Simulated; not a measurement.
# K2NiF4: which magnetic order is lowest, part 2 of 2

Wanted: the moments of K2NiF4 and the energy of each order that was tried.

Plane-wave spin-polarised DFT; first run at LDA with U = 6 eV on Ni d; each input names its own settings.

So far, largest site moment (μB): step 2 (run 1 (ferro +)) 1.73; step 3 (start 2: antiferro q=(0,0,1/2) +−) 1.70.

In doubt: couplings from runs with rigid moments are approximate, which bears on exchange couplings and what follows from them.

### Step 4. Run 3 (antiferro q=(0,1/2,0) +−)

Level of this step: LDA with U = 6 eV on Ni d; plane-wave spin-polarised DFT, collinear, default PAW files, self-consistent single point.

A self-consistent run from these starting moments shows which magnetic state they lead to.

The shells start from the occupation matrices of the lowest run so far, in the hope that the orders share one orbital state.

The cell is doubled to 14 atoms to hold this order.

This run holds the same structure in another cell (b 7.125 → 14.251 Å, c 14.251 → 7.125 Å).

The input, input.yaml:

```yaml
crystal:
  lattice:
    - [-2.003, 2.003, 6.538]
    - [4.006, -4.006, 13.076]
    - [2.003, 2.003, -6.538]
  atoms:
    - { symbol: K, position: [0.352, 0.176, 0.0] }
    - { symbol: K, position: [0.352, 0.676, 0.0] }
    - { symbol: K, position: [0.648, 0.324, 0.0] }
    - { symbol: K, position: [0.648, 0.824, 0.0] }
    - { symbol: Ni, position: [0.0, 0.0, 0.0], spin: 2.0 }
    - { symbol: Ni, position: [0.0, 0.5, 0.0], spin: -2.0 }
    - { symbol: F, position: [0.151, 0.0755, 0.0] }
    - { symbol: F, position: [0.151, 0.5755, 0.0] }
    - { symbol: F, position: [0.849, 0.4245, 0.0] }
    - { symbol: F, position: [0.849, 0.9245, 0.0] }
    - { symbol: F, position: [0.0, 0.25, 0.5] }
    - { symbol: F, position: [0.0, 0.75, 0.5] }
    - { symbol: F, position: [0.5, 0.0, 0.5] }
    - { symbol: F, position: [0.5, 0.5, 0.5] }
magnetization:
  spin_polarized: true
kpoints:
  mp_grid: { grid: [10, 5, 10] }
hamiltonian:
  xc: lda
  hubbard:
    occupation_matrices:
      a2_more:
        matrix:
          - [0.9964, 0.0, 0.0, 0.0, 0.0]
          - [0.0, 0.998, 0.0, 0.0, 0.0]
          - [0.0, 0.0, 0.998, 0.0, 0.0]
          - [0.0, 0.0, 0.0, 0.9951, 0.0]
          - [0.0, 0.0, 0.0, 0.0, 0.998]
      a2_less:
        matrix:
          - [0.1455, 0.0, 0.0, 0.0, 0.0]
          - [0.0, 0.9979, 0.0, 0.0, 0.0]
          - [0.0, 0.0, 0.9979, 0.0, 0.0]
          - [0.0, 0.0, 0.0, 0.1276, 0.0]
          - [0.0, 0.0, 0.0, 0.0, 0.9979]
    sites:
      - { site: 4, l: d, u_eff: 6.0, starting_ns: [{ spin: up, occupation_matrix: a2_more }, { spin: down, occupation_matrix: a2_less }] }
      - { site: 5, l: d, u_eff: 6.0, starting_ns: [{ spin: up, occupation_matrix: a2_less }, { spin: down, occupation_matrix: a2_more }] }
    projectors: ortho-atomic
scf:
  occupations: { method: fermi_dirac, width: 0.1 }
  lower_state_search: "off"
checkpoint:
  write: ground.run
  compress: false
  write_wavefunctions: false
  write_every: 100000
```

Command:

```sh
$ dft run input.yaml --threads 4 --pin off --max-ram 8192MiB --backend cpu --events-out ev --progress --plain --runs-dir out
```

Numbers of over 12 decimals in the logs are rounded to 6 here.

What it wrote:

```text
[...]
Crystal: 14 atoms, lattice volume = 209.844 Å³
Basis set: ecut = 420 eV, 4087 PW (Γ), FFT grids on a1+a3, a2+2a3, a3
Bands: 80, of which v1, the nominal top of the filled ones, is band 64 counted from 1 (63 counted from 0)
Symmetry: 4 space group operations
[...]
k-points: 141 of 500
[...]
Starting moments: Σ|m| = 4 μB on 2 of 14 sites
[...]
Free energy (F): -23890.282867 eV
[...]
Internal energy: -23890.282867 eV  (E = F + TS)
E sigma→0 (E₀):  -23890.282867 eV
Fermi energy:    5.467047 eV
[...]
--- Specified on-site occupations, and those of the state reported ---
  electrons in the specified blocks: 16.5046 specified, 16.4927 found
[...]
Occupation matrices written to <dir>
[key lines of the parts left out:]
SCF converged after 14 iterations
Magnetization: 0.0000 μB (64.0000 up, 64.0000 down)
```

Elapsed: 51 s, on 4 threads of Arm Neoverse V2, shared host; peak memory 3 GiB; 3.4 min of CPU time.

Site moment by atom:

```csv
atom,site moment (μB)
K1,0.00
K2,0.00
K3,0.00
K4,0.00
Ni5,1.71
Ni6,-1.71
F7,0.03
F8,-0.03
F9,-0.03
F10,0.03
F11,0.00
F12,0.00
F13,0.05
F14,-0.05
```

The run ends antiferromagnetic, with moments up to 1.71 μB, 4.46 meV an atom below the first run in free energy.

### Step 5. Start 4: ferro +

An open shell under U can end in several orbital states, so this order is run again from the occupation matrices of the lowest run so far.

The input, input.yaml:

```yaml
crystal:
  lattice:
    - [-2.003, 2.003, 6.538]
    - [2.003, -2.003, 6.538]
    - [2.003, 2.003, -6.538]
  atoms:
    - { symbol: K, position: [0.352, 0.352, 0.0] }
    - { symbol: K, position: [0.648, 0.648, 0.0] }
    - { symbol: Ni, position: [0.0, 0.0, 0.0], spin: 2.0 }
    - { symbol: F, position: [0.151, 0.151, 0.0] }
    - { symbol: F, position: [0.849, 0.849, 0.0] }
    - { symbol: F, position: [0.0, 0.5, 0.5] }
    - { symbol: F, position: [0.5, 0.0, 0.5] }
magnetization:
  spin_polarized: true
kpoints:
  mp_grid: { grid: [10, 10, 10] }
hamiltonian:
  xc: lda
  hubbard:
    occupation_matrices:
      a2_more:
        matrix:
          - [0.9964, 0.0, 0.0, 0.0, 0.0]
          - [0.0, 0.998, 0.0, 0.0, 0.0]
          - [0.0, 0.0, 0.998, 0.0, 0.0]
          - [0.0, 0.0, 0.0, 0.9951, 0.0]
          - [0.0, 0.0, 0.0, 0.0, 0.998]
      a2_less:
        matrix:
          - [0.1455, 0.0, 0.0, 0.0, 0.0]
          - [0.0, 0.9979, 0.0, 0.0, 0.0]
          - [0.0, 0.0, 0.9979, 0.0, 0.0]
          - [0.0, 0.0, 0.0, 0.1276, 0.0]
          - [0.0, 0.0, 0.0, 0.0, 0.9979]
    sites:
      - { site: 2, l: d, u_eff: 6.0, starting_ns: [{ spin: up, occupation_matrix: a2_more }, { spin: down, occupation_matrix: a2_less }] }
    projectors: ortho-atomic
scf:
  occupations: { method: fermi_dirac, width: 0.1 }
  lower_state_search: "off"
checkpoint:
  write: ground.run
  compress: false
  write_wavefunctions: false
  write_every: 100000
```

What it wrote:

```text
[...]
Crystal: 7 atoms, lattice volume = 104.922 Å³
Basis set: ecut = 420 eV, 2041 PW (Γ), FFT grids on a1+a3, a2+a3, a3
Bands: 40, of which v1, the nominal top of the filled ones, is band 32 counted from 1 (31 counted from 0)
Symmetry: 16 space group operations
[...]
k-points: 102 of 1000
[...]
Starting moments: Σ|m| = 2 μB on 1 of 7 sites
[...]
Free energy (F): -11945.110187 eV
[...]
Internal energy: -11945.110187 eV  (E = F + TS)
E sigma→0 (E₀):  -11945.110187 eV
Fermi energy:    5.475183 eV
[...]
--- Specified on-site occupations, and those of the state reported ---
  electrons in the specified blocks: 8.2523 specified, 8.2366 found
[...]
Occupation matrices written to <dir>
[key lines of the parts left out:]
SCF converged after 14 iterations
Magnetization: 2.0000 μB (33.0000 up, 31.0000 down)
```

Elapsed: 18 s, on 4 threads; peak memory 0.82 GiB.

The run ends ferromagnetic, with moments up to 1.73 μB.

It ends on the same state as the earlier run of this order.

### Step 6. Energies of the orders

Lowest of the starts tried; no proof of the ground state. Ranking, by row:

```csv
typed order,final state,order kept,energy over the lowest (meV an atom),energy (meV a magnetic atom),largest moment (μB),net moment (μB a cell),atoms
"antiferro q=(0,0,1/2) +-",antiferromagnetic,yes,0,0,1.696,0,14
"antiferro q=(0,1/2,0) +-",antiferromagnetic,yes,4.212,29.48,1.71,0,14
ferro +,ferromagnetic,yes,8.676,60.73,1.726,2,7
```

### Step 7. Do the couplings give these energies?

Couplings from a run on the lowest state (rigid moments), the nearest shells, then any above a tenth of the largest J:

```csv
pair,distance (Å),mean J (meV),range within the shell (meV)
Ni–Ni,4.01,-7.66,0
Ni–Ni,5.67,-0.0540,0
Ni–Ni,7.13,-3.0e-4,0
Ni–Ni,8.01,0.0756,0
Ni–Ni,8.96,5.1e-4,0
Ni–Ni,9.10,-1.3e-4,0
```

With E = −Σ J e·e over ordered pairs, summed pair by pair out to 10.72 Å, the orders cost (meV a magnetic atom):

```csv
typed order,self-consistent,from the couplings
"antiferro q=(0,0,1/2) +-",0.0,0.0
"antiferro q=(0,1/2,0) +-",29.5,30.2
ferro +,60.7,61.3
```

### Step 8. Summary of results

```yaml
lowest_state_found: antiferromagnetic (typed antiferro q=(0,0,1/2) +−)
largest_site_moment_in_that_state: 1.70 μB
net_moment_a_cell_in_that_state: 0 μB
next_state: antiferromagnetic, 29.5 meV a magnetic atom higher
```

In words: Of the runs that finished, the antiferromagnetic state from the start «antiferro q=(0,0,1/2) +−» lies lowest, with moments up to 1.70 μB, 29 meV a magnetic atom below the next, another antiferromagnetic state. The moments on Ni change by no more than 2 % between the orders, so they keep their size. The couplings rank the orders as the self-consistent runs do; the largest miss is 0.738 meV, on an order at 29.5 meV.

What this leaves open: Only 3 distinct collinear end states were compared; further patterns, canted and longer-period orders are not in the ranking. The cell is a database entry; whether it is the phase that this substance takes at low temperature was not checked, so the results belong to this structure alone. The program's own search for lower states was off in the run that this rests on.

[Logs and program files are shortened in this print: banners, set-up blocks, solver, clock and traceback lines can be left out without a mark of their own.]

[Logs are printed without paths, hosts, clocks, repeated set-up lines and the standing remarks that a program may print on its own settings, such as how far it seeks lower states.]

[Hosts, paths, dates, database ids (printed as entryN), source tags and the programs' standing remarks are cut or masked in the printed files.]

[Where a cell is said to come from a database of computed structures, the database is the Materials Project.]
